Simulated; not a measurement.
# EuMg2Sb2: parallel and opposed starts

Aim: find out whether EuMg2Sb2 carries moments, and which collinear order costs least.

Calculated with an electronic-structure code; PBE with U = 6 eV on Eu f; plane-wave spin-polarised DFT, collinear, default PAW files, self-consistent single point.

Experimental background.

For EuMg2Sb2, trigonal CaAl2Si2-type (flux-grown single crystal, 1.8 K), “A-type antiferromagnetic order in semiconducting EuMg2Sb2 single crystals” (2022, arxiv:2204.05261) gives, by isothermal magnetization up to 5.5 T: moment (saturation moment per Eu, both field directions) 7 ± 0.5 μB [field-induced saturation moment above the critical fields, not the zero-field ordered …].

## 1. The starting structure

Symmetry: P-3m1, No. 164, trigonal system. The conventional cell has a = 4.695 Å, b = 4.695 Å, c = 7.724 Å, α = 90.00°, β = 90.00°, γ = 120.00°. Nearest to Eu lie 6 Sb at 3.34 Å. Nearest to Mg lie 4 Sb at 2.86 to 2.92 Å. Sb has 4 Mg at 2.86 to 2.92 Å and 3 Eu at 3.34 Å nearest. Farther neighbours are not listed.

## 2. Order 1, typed as ferro +

A self-consistent run from these starting moments shows which magnetic state they lead to.

All moments start parallel, the simplest order.

input.yaml

```yaml
crystal:
  lattice:
    - [4.695, 0.0, 0.0]
    - [-2.3475, 4.0659892708, 0.0]
    - [0.0, 0.0, 7.724]
  atoms:
    - { symbol: Eu, position: [0.0, 0.0, 0.0], spin: 7.0 }
    - { symbol: Mg, position: [0.3333333333, 0.6666666667, 0.6308] }
    - { symbol: Mg, position: [0.6666666667, 0.3333333333, 0.3692] }
    - { symbol: Sb, position: [0.6666666667, 0.3333333333, 0.7471] }
    - { symbol: Sb, position: [0.3333333333, 0.6666666667, 0.2529] }
magnetization:
  spin_polarized: true
kpoints:
  mp_grid: { grid: [8, 8, 6] }
hamiltonian:
  xc: pbe
  hubbard: { sites: [{ species: Eu, l: f, u_eff: 6.0 }] }
scf:
  occupations: { method: fermi_dirac, width: 0.15 }
  lower_state_search: "off"
checkpoint:
  write: ground.run
  compress: false
  write_wavefunctions: false
  write_every: 100000
output:
  write_density: true
  write_potential: true
  elf: true
  volumetric_format: npy
```

Launch:

```bash
$ dft run input.yaml --threads 4 --pin off --max-ram 8192MiB --backend cpu --events-out ev --progress --plain --runs-dir out
```

Numbers of over 12 decimals in the logs are rounded to 6 here.

Log:

```text
Eu: projections on atomic orbitals take those of the free atom [Kr 4d10] 4f7 5s2 5p6 5d0 6s2, of charge +0.00 (hamiltonian.pseudopotentials.projection_atoms); the dataset's partial waves leave at most 1.0e-3 of an orbital's norm unspanned inside its sphere
Mg: projections on atomic orbitals take those of the free atom [He] 2s2 2p6 3s2, of charge +0.00 (hamiltonian.pseudopotentials.projection_atoms); the dataset's partial waves leave at most 2.0e-8 of an orbital's norm unspanned inside its sphere
Sb: projections on atomic orbitals take those of the free atom [Kr] 4d10 5s2 5p3, of charge +0.00 (hamiltonian.pseudopotentials.projection_atoms); the dataset's partial waves leave at most 3.6e-6 of an orbital's norm unspanned inside its sphere
band count auto-derived: 46, from the close of a first SCF at 45 (N_el = 67.0; filled up to band 34; 45 by the electrons, moments and atoms)
Engine: dft, aarch64-unknown-linux-gnu
Pseudopotentials: kind: paw
Pseudopotential: Eu, paw, valence charge 17, recommended cutoff 420 eV (normal), Eu.paw
Pseudopotential: Mg, paw, valence charge 10, recommended cutoff 420 eV (normal), Mg.paw
Pseudopotential: Sb, paw, valence charge 15, recommended cutoff 420 eV (normal), Sb.paw
Functional definition: PBE
  parameter kappa = 0.804
  parameter beta = 0.066725
  exchange = pbe_x(kappa = kappa, mu = beta*pi^2/3)
  correlation = pbe_c(beta = beta)
Crystal: 5 atoms, lattice volume = 147.450 Å³
Basis set: ecut = 420 eV, 2875 PW (Γ)
Bands: 45, of which v1, the nominal top of the filled ones, is band 34 counted from 1 (33 counted from 0)
Symmetry: 12 space group operations
Space group: P-3m1 (ITA 164), of the structure as read, at distance tolerance 5.3e-5 Å
Magnetic group: BNS 164.85 (UNI 1315), of the structure as read, at distance tolerance 5.3e-5 Å
k-points: 50 of 384
Non-local potential: Eu, projectors of the file, l = 0: 3, l = 1: 2, l = 2: 2, l = 3: 3
Non-local potential: Mg, projectors of the file, l = 0: 3, l = 1: 2, l = 2: 1
Non-local potential: Sb, projectors of the file, l = 0: 2, l = 1: 2, l = 2: 2, l = 3: 2
PAW form: soft (Blöchl's): semilocal exchange-correlation on the pseudo side does not see the compensation charge
PAW one-centre angular grid: Eu, 590 points (default); XC on 64 Gauss nodes
PAW one-centre angular grid: Mg, 110 points (default); XC on 64 Gauss nodes
PAW one-centre angular grid: Sb, 590 points (default); XC on 64 Gauss nodes
Initial density: superposition of atomic densities (chi_scale 0.1, normalization cell)
Starting moments: Σ|m| = 7 μB on 1 of 5 sites
Initial wavefunctions: pseudopotential atomic-orbital guess
Functional: x = pbe(κ = 0.804, μ = 0.219515), c = pbe(β = 0.066725)
SCF iter   1: F=—  HF=-25585.287015 eV  |F-HF|=—  |Δ(HF+E_count)|=         —  Δρ=1.70e-1 (↑1.70e-1 ↓1.28e-1)  dr2=5.01e0  dr2_m=2.97e1  M=7.021 μB ∫|m|=7.613 μB  β_m=1.00  ethr=3.10e-3  ⟨swp⟩=6.7  Hψ=18088  notcnv=0
preconditioner: auto → Resta (q_TF=auto, 2.392 Å⁻¹)  ε∞=4.7  [insulator: Δε(μ)=0.423 eV  Ē_g=7.582 eV  σ=0.150 eV  W_gap=0.60  n_scr=34 (ndim 8)  ℏωp=14.7 eV  f_vac=0.007  D(μ)=0.19/eV (n_scr^D=0)  ε∞_Penn≈4.7]
spin=Collinear: Resta preconditioning applied to the charge; magnetization (m = ρ↑ − ρ↓) channel mixes plain (no charge-response kernel on spin).
SCF iter   2: F=—  HF=-25577.395699 eV  |F-HF|=—  |Δ(HF+E_count)|=    7.89e0  Δρ=3.01e-2 (↑3.01e-2 ↓1.58e-2)  dr2=1.47e0  dr2_m=5.70e-1  M=7.003 μB ∫|m|=7.366 μB  β_m=1.00  ethr=3.10e-3  ⟨swp⟩=3.9  Hψ=11834  notcnv=0  defer=1
SCF iter   3: F=—  HF=-25581.268049 eV  |F-HF|=—  |Δ(HF+E_count)|=    3.87e0  Δρ=7.14e-3 (↑7.14e-3 ↓5.59e-3)  dr2=3.24e-1  dr2_m=7.62e-3  M=7.002 μB ∫|m|=7.262 μB  β_m=1.00  ethr=2.19e-3  ⟨swp⟩=3.8  Hψ=11531  notcnv=0  defer=188
SCF iter   4: F=—  HF=-25582.971622 eV  |F-HF|=—  |Δ(HF+E_count)|=    1.70e0  Δρ=4.61e-3 (↑4.61e-3 ↓1.95e-3)  dr2=5.93e-2  dr2_m=8.60e-3  M=7.001 μB ∫|m|=7.230 μB  β_m=0.30  ethr=4.83e-4  ⟨swp⟩=3.4  Hψ=8581  notcnv=0  defer=188
SCF iter   5: F=—  HF=-25585.289932 eV  |F-HF|=—  |Δ(HF+E_count)|=    2.32e0  Δρ=3.90e-3 (↑1.49e-3 ↓3.90e-3)  dr2=3.07e-2  dr2_m=3.55e-3  M=7.003 μB ∫|m|=7.235 μB  β_m=1.00  ethr=8.85e-5  ⟨swp⟩=2.5  Hψ=8349  notcnv=0  defer=188
SCF iter   6: F=—  HF=-25586.004652 eV  |F-HF|=—  |Δ(HF+E_count)|=   7.15e-1  Δρ=1.77e-3 (↑1.77e-3 ↓1.31e-3)  dr2=1.44e-3  dr2_m=2.92e-3  M=7.002 μB ∫|m|=7.218 μB  β_m=1.00  ethr=4.58e-5  ⟨swp⟩=2.5  Hψ=8114  notcnv=0  defer=184
SCF iter   7: F=—  HF=-25586.378000 eV  |F-HF|=—  |Δ(HF+E_count)|=   3.73e-1  Δρ=6.85e-4 (↑5.58e-4 ↓6.85e-4)  dr2=4.92e-4  dr2_m=4.21e-4  M=7.002 μB ∫|m|=7.220 μB  β_m=1.00  ethr=2.15e-6  ⟨swp⟩=2.7  Hψ=8114  notcnv=0  defer=177
SCF iter   8: F=—  HF=-25586.532365 eV  |F-HF|=—  |Δ(HF+E_count)|=   1.54e-1  Δρ=7.84e-4 (↑7.84e-4 ↓2.56e-4)  dr2=5.48e-4  dr2_m=3.32e-4  M=7.002 μB ∫|m|=7.218 μB  β_m=0.30  ethr=7.35e-7  ⟨swp⟩=3.0  Hψ=8003  notcnv=0  defer=176
Mixer restart at iter 8: flushing history
spin-set hold released at iteration 8 (site moments contracting): the magnetisation degrees of freedom join the quasi-Newton model from the next iteration; the mixer history was flushed
SCF iter   9: F=—  HF=-25586.599303 eV  |F-HF|=—  |Δ(HF+E_count)|=   6.69e-2  Δρ=4.35e-4 (↑3.51e-4 ↓4.35e-4)  dr2=6.35e-5  dr2_m=1.96e-4  M=7.002 μB ∫|m|=7.218 μB  β_m=0.65  ethr=7.35e-7  ⟨swp⟩=2.0  Hψ=6927  notcnv=0  defer=173
SCF iter  10: F=—  HF=-25586.667547 eV  |F-HF|=—  |Δ(HF+E_count)|=   6.82e-2  Δρ=1.49e-3 (↑1.49e-3 ↓2.05e-4)  dr2=2.12e-3  dr2_m=9.45e-4  M=7.002 μB ∫|m|=7.212 μB  β_m=0.52  ethr=9.47e-8  ⟨swp⟩=3.6  Hψ=10277  notcnv=0  defer=173
SCF iter  11: F=—  HF=-25586.666304 eV  |F-HF|=—  |Δ(HF+E_count)|=   1.24e-3  Δρ=3.04e-4 (↑3.04e-4 ↓2.35e-4)  dr2=1.20e-5  dr2_m=9.78e-5  M=7.002 μB ∫|m|=7.215 μB  β_m=0.76  ethr=9.47e-8  ⟨swp⟩=2.7  Hψ=7739  notcnv=0  defer=173
SCF iter  12: F=—  HF=-25586.666382 eV  |F-HF|=—  |Δ(HF+E_count)|=   7.82e-5  Δρ=8.27e-5 (↑8.27e-5 ↓5.28e-5)  dr2=3.16e-6  dr2_m=5.99e-6  M=7.002 μB ∫|m|=7.215 μB  β_m=0.88  ethr=1.79e-8  ⟨swp⟩=2.0  Hψ=7215  notcnv=0  defer=173
SCF iter  13: F=—  HF=-25586.666386 eV  |F-HF|=—  |Δ(HF+E_count)|=   4.53e-6  Δρ=5.32e-6 (↑5.32e-6 ↓5.23e-6)  dr2=4.36e-7  dr2_m=1.21e-9  M=7.002 μB ∫|m|=7.215 μB  β_m=0.94  ethr=4.71e-9  ⟨swp⟩=2.0  Hψ=6976  notcnv=0  defer=171
SCF iter  14: F=-25586.666387 eV  HF=-25586.666387 eV  |F-HF|=4.48e-9  |Δ(HF+E_count)|=   7.00e-7  Δρ=1.64e-6 (↑1.64e-6 ↓1.36e-6)  dr2=1.67e-8  dr2_m=7.02e-10  M=7.002 μB ∫|m|=7.215 μB  ethr=1.49e-10  ⟨swp⟩=10.5  Hψ=20063  notcnv=0
SCF 1, on 45 bands, converged in 14 iterations: F = -25586.666387 eV; the run's SCF on all bands comes behind
  greatest PAW one-centre occupation: 1.000 electrons in one spin orbital (limit 2), on the Mg atom at site 2 (counted from 0), in its partial waves of l = 0
The result of the SCF on 45 bands, without forces or a stress, told ahead of the SCF on all bands, whose result is the run's:
SCF converged after 14 iterations
Magnetization: 7.0022 μB (37.0011 up, 29.9989 down)
Absolute magnetization: 7.2165 μB (∫|ρ↑−ρ↓|, with the PAW one-centre terms)
Spin contamination: 0.0184 ħ² per cell (⟨S²⟩ above its minimum at these occupations)
Per-site moments (μB) at R_I (Å): [(6.942350, 1.378234), (-0.00780879, 1.177947), (-0.00780879, 1.177947), (-0.024328, 1.177947), (-0.024328, 1.177947)]
Free energy (F): -25586.666387 eV
Harris-Foulkes:  -25586.666387 eV  (|F-HF|=4.48e-9)
Internal energy: -25586.655194 eV  (E = F + TS)
E sigma→0 (E₀):  -25586.660790 eV
Entropy (-TS):   -0.011194 eV (-2.239 meV/atom)
Fermi energy:    8.165706 eV
--- Per-component energies (eV) ---
  E_band       = -1110.324140
  E_kinetic    = 917.290485
  E_local      = -8836.340580  (includes V_loc(G=0)·N_el)
  E_nonlocal   = 1398.852593
  E_hartree    = 3590.524623
  E_xc         = -511.717772
  E_vxc        = -469.980415  (∫ρ·V_xc dr)
  E_hubbard    = 0.076116  (on-site DFT+U / exact-exchange correction)
  E_vhub       = -20.824835  (the Hubbard potential's part of the band-sum identity)
  E_paw        = -16131.620232  (= ΣΔE_a)
  E_vpaw       = -1280.368446  (= ΣTr[D̂ρ^β])
  E_aug_tail   = -0.000010  (compensation charges beyond the density's cutoff)
  E_ewald      = -6013.720419
  E_smearing   = -0.011194  (= −TS)
  E_closure    = 0.000000  (closes the sum)
  Σ components = -25586.666387   (vs F -25586.666387, Δ=0.00e0)
--- Band table (eV; the first three rows and the last of 100) ---
  k-point 0 ↑: bands = [... 30 lower, 5.8482, 5.8997, 6.5728, 6.5728, 7.8920, 7.8920, 7.9641, 9.4000, ... 7 higher]
  k-point 1 ↑: bands = [... 30 lower, 5.8487, 5.8998, 6.6246, 6.6246, 7.3667, 7.7773, 7.7773, 9.3244, ... 7 higher]
  k-point 2 ↑: bands = [... 30 lower, 5.8497, 5.8997, 6.4974, 6.7568, 6.7568, 7.5362, 7.5362, 9.2656, ... 7 higher]
  k-point 49 ↓: bands = [... 30 lower, 9.7913, 10.0469, 11.0910, 11.6572, 12.1495, 12.1720, 12.7393, 13.3959, ... 7 higher]
Bands: 46, of which v1, the nominal top of the filled ones, is band 34 counted from 1 (33 counted from 0)
Initial density: handed on by an earlier stage of this run
Starting moments: Σ|m| = 7 μB on 1 of 5 sites; this step starts from the density that it was given
iter 1 solved again at ethr=8.60e-7 eV; its pass at ethr=3.10e-3 eV (dr2=5.76e-4 eV) is discarded
SCF iter   1: F=—  HF=-25586.666387 eV  |F-HF|=—  |Δ(HF+E_count)|=         —  Δρ=2.22e-6 (↑2.22e-6 ↓1.68e-6)  dr2=2.39e-8  dr2_m=1.22e-9  M=7.002 μB ∫|m|=7.215 μB  β_m=0.30  ethr=8.60e-7  ⟨swp⟩=3.2  Hψ=32236  notcnv=0
eigensolver tolerance schedule: the retry pair's looser diagonalisation over-reported the residual by 24112.79 of it (diagonalisation noise at an unbounded share of the residual, at the tolerance the schedule requests for it); recorded, not acted on — ethr = c·dr2/N_el stays at c = 1.0e-1
preconditioner: auto → Resta (q_TF=auto, 2.392 Å⁻¹)  ε∞=4.5  [insulator: Δε(μ)=0.487 eV  Ē_g=7.861 eV  σ=0.150 eV  W_gap=0.66  n_scr=34 (ndim 8)  ℏωp=14.7 eV  f_vac=0.027  D(μ)=0.10/eV (n_scr^D=0)  ε∞_Penn≈4.5]
spin=Collinear: Resta preconditioning applied to the charge; magnetization (m = ρ↑ − ρ↓) channel mixes plain (no charge-response kernel on spin).
SCF iter   2: F=—  HF=-25586.666387 eV  |F-HF|=—  |Δ(HF+E_count)|=   5.86e-7  Δρ=1.11e-6 (↑1.11e-6 ↓9.54e-7)  dr2=9.33e-9  dr2_m=2.70e-10  M=7.002 μB ∫|m|=7.215 μB  β_m=0.41  ethr=3.57e-11  ⟨swp⟩=10.9  Hψ=23232  notcnv=0
SCF iter   3: F=-25586.666387 eV  HF=-25586.666387 eV  |F-HF|=5.42e-9  |Δ(HF+E_count)|=   3.33e-9  Δρ=8.87e-7 (↑8.87e-7 ↓6.29e-7)  dr2=4.62e-9  dr2_m=1.92e-10  M=7.002 μB ∫|m|=7.215 μB  ethr=1.39e-11  ⟨swp⟩=1.0  Hψ=10678  notcnv=0
SCF 2 converged in 3 iterations: F = -25586.666387 eV  dr2 = 4.62e-9
SCF converged after 17 iterations (14 of them on 45 bands)
Magnetization: 7.0022 μB (37.0011 up, 29.9989 down)
Absolute magnetization: 7.2165 μB (∫|ρ↑−ρ↓|, with the PAW one-centre terms)
Spin contamination: 0.0184 ħ² per cell (⟨S²⟩ above its minimum at these occupations)
Per-site moments (μB) at R_I (Å): [(6.942348, 1.378234), (-0.0078091, 1.177947), (-0.0078091, 1.177947), (-0.024327, 1.177947), (-0.024327, 1.177947)]
Free energy (F): -25586.666387 eV
Harris-Foulkes:  -25586.666387 eV  (|F-HF|=5.42e-9)
Internal energy: -25586.655193 eV  (E = F + TS)
E sigma→0 (E₀):  -25586.660790 eV
Entropy (-TS):   -0.011194 eV (-2.239 meV/atom)
Fermi energy:    8.165719 eV
--- Per-component energies (eV) ---
  E_band       = -1110.322847
  E_kinetic    = 917.290518
  E_local      = -8836.339126  (includes V_loc(G=0)·N_el)
  E_nonlocal   = 1398.851926
  E_hartree    = 3590.523416
  E_xc         = -511.717764
  E_vxc        = -469.980412  (∫ρ·V_xc dr)
  E_hubbard    = 0.076118  (on-site DFT+U / exact-exchange correction)
  E_vhub       = -20.824823  (the Hubbard potential's part of the band-sum identity)
  E_paw        = -16131.619853  (= ΣΔE_a)
  E_vpaw       = -1280.367409  (= ΣTr[D̂ρ^β])
  E_aug_tail   = -0.000010  (compensation charges beyond the density's cutoff)
  E_ewald      = -6013.720419
  E_smearing   = -0.011194  (= −TS)
  E_closure    = 0.000000  (closes the sum)
  Σ components = -25586.666387   (vs F -25586.666387, Δ=0.00e0)
--- Band table (eV; the first three rows and the last of 100) ---
  k-point 0 ↑: bands = [... 30 lower, 5.8482, 5.8998, 6.5728, 6.5728, 7.8920, 7.8920, 7.9641, 9.4000, ... 8 higher]
  k-point 1 ↑: bands = [... 30 lower, 5.8487, 5.8998, 6.6246, 6.6246, 7.3668, 7.7774, 7.7774, 9.3244, ... 8 higher]
  k-point 2 ↑: bands = [... 30 lower, 5.8498, 5.8998, 6.4974, 6.7568, 6.7568, 7.5362, 7.5362, 9.2656, ... 8 higher]
  k-point 49 ↓: bands = [... 30 lower, 9.7913, 10.0469, 11.0911, 11.6572, 12.1495, 12.1720, 12.7393, 13.3959, ... 8 higher]
Occupation matrices written to <dir>
```

It took 30 s on 4 threads of Arm Neoverse V1, shared host; peak memory 0.9 GiB.

Site moment by atom:

```csv
atom,site moment (μB)
Eu1,6.94
Mg2,-0.01
Mg3,-0.01
Sb4,-0.02
Sb5,-0.02
```

The run ends ferromagnetic, with moments up to 6.94 μB.

Spin density in the ac plane at fractional y = 0.333, with atoms of Mg and Sb within 0.2 Å of it.

Ten even steps from '_' (-0.65 × 1e-2 e/Å³) to '@' (1.78 × 1e-2 e/Å³), each cell a mean:
```
**%%@@%%**++==--::::::--==++
++**##****==--::......::--==
==++++++++==--..______..::--
--========--::__________..--
----------::......::::....::
::------::::....::::::......
::::::::::......::::::::....
::::::::::......::::::......
::::::::::::....::::::......
::::::::::::::::::::::::::::
::::::::::::::::::::::::::::
::::::::::::::::::::::::::::
::::::::::::::::::::::::::::
::::::::::::::::::::::::::::
::::::::::::::::::::::::::::
::::::::::::::::::::::::::::
::::::::::::::::::::::::::::
::------::::::::::::::::::::
----====--------::::::::----
==++++++==------------------
++**##**++====------------==
**##%%%%**++==----------====
**%%@@@@##++==----------==++
```
Columns run along a (4.7 Å), rows up along c (7.7 Å). Atoms in or near the plane, at fractional coordinates: Mg at (0.67, 0.37), Sb at (0.67, 0.75).

Valence density in the ac plane at fractional y = 0.333, with atoms of Mg and Sb within 0.2 Å of it. It is the smooth field of the valence electrons, not physical close to the nuclei.

Ten steps, logarithmic in the rise over the least value, from '0' (0 e/Å³) to '9' (24 e/Å³), each cell a mean:
```
00000000000000
00000000111100
00000011222110
00000012454311
00000124687421
00000124898521
00000124787421
00000112454311
00000011222110
00000001111100
00000000010000
00000000011000
00000000354100
00000002798300
00000003898400
00100001576200
01111000121000
01110000000000
01110000000000
00000000000000
00000000000000
00000000000000
00000000000000
```
Columns run along a (4.7 Å), rows up along c (7.7 Å). Atoms in or near the plane, at fractional coordinates: Mg at (0.67, 0.37), Sb at (0.67, 0.75).

ELF in the ac plane at fractional y = 0.333, with atoms of Mg and Sb within 0.2 Å of it. It is the smooth field of the valence electrons, not physical close to the nuclei.

Ten even steps from '0' (0.00) to '9' (0.68), each cell a mean:
```
01110126888631
10001269999973
21002698766897
62125986433589
84237974100369
95348963000259
95348974100369
84237985323579
63126898656799
42124689999997
32122468877875
33333332111233
45554310343113
77777512545314
88888713535416
99899831555228
99999961121159
99999973101369
88888864212357
55555542111234
12221111111111
01110001111100
01110012343210
```
Columns run along a (4.7 Å), rows up along c (7.7 Å). Atoms in or near the plane, at fractional coordinates: Mg at (0.67, 0.37), Sb at (0.67, 0.75).

(Continued in part 2 of 2.)

[Logs and program files are shortened in this print: banners, set-up blocks, solver, clock and traceback lines can be left out without a mark of their own.]

[Logs are printed without paths, hosts, clocks, repeated set-up lines and the standing remarks that a program may print on its own settings, such as how far it seeks lower states.]

[Hosts, paths, dates, database ids (printed as entryN), source tags and the programs' standing remarks are cut or masked in the printed files.]

[Where a cell is said to come from a database of computed structures, the database is the Materials Project.]
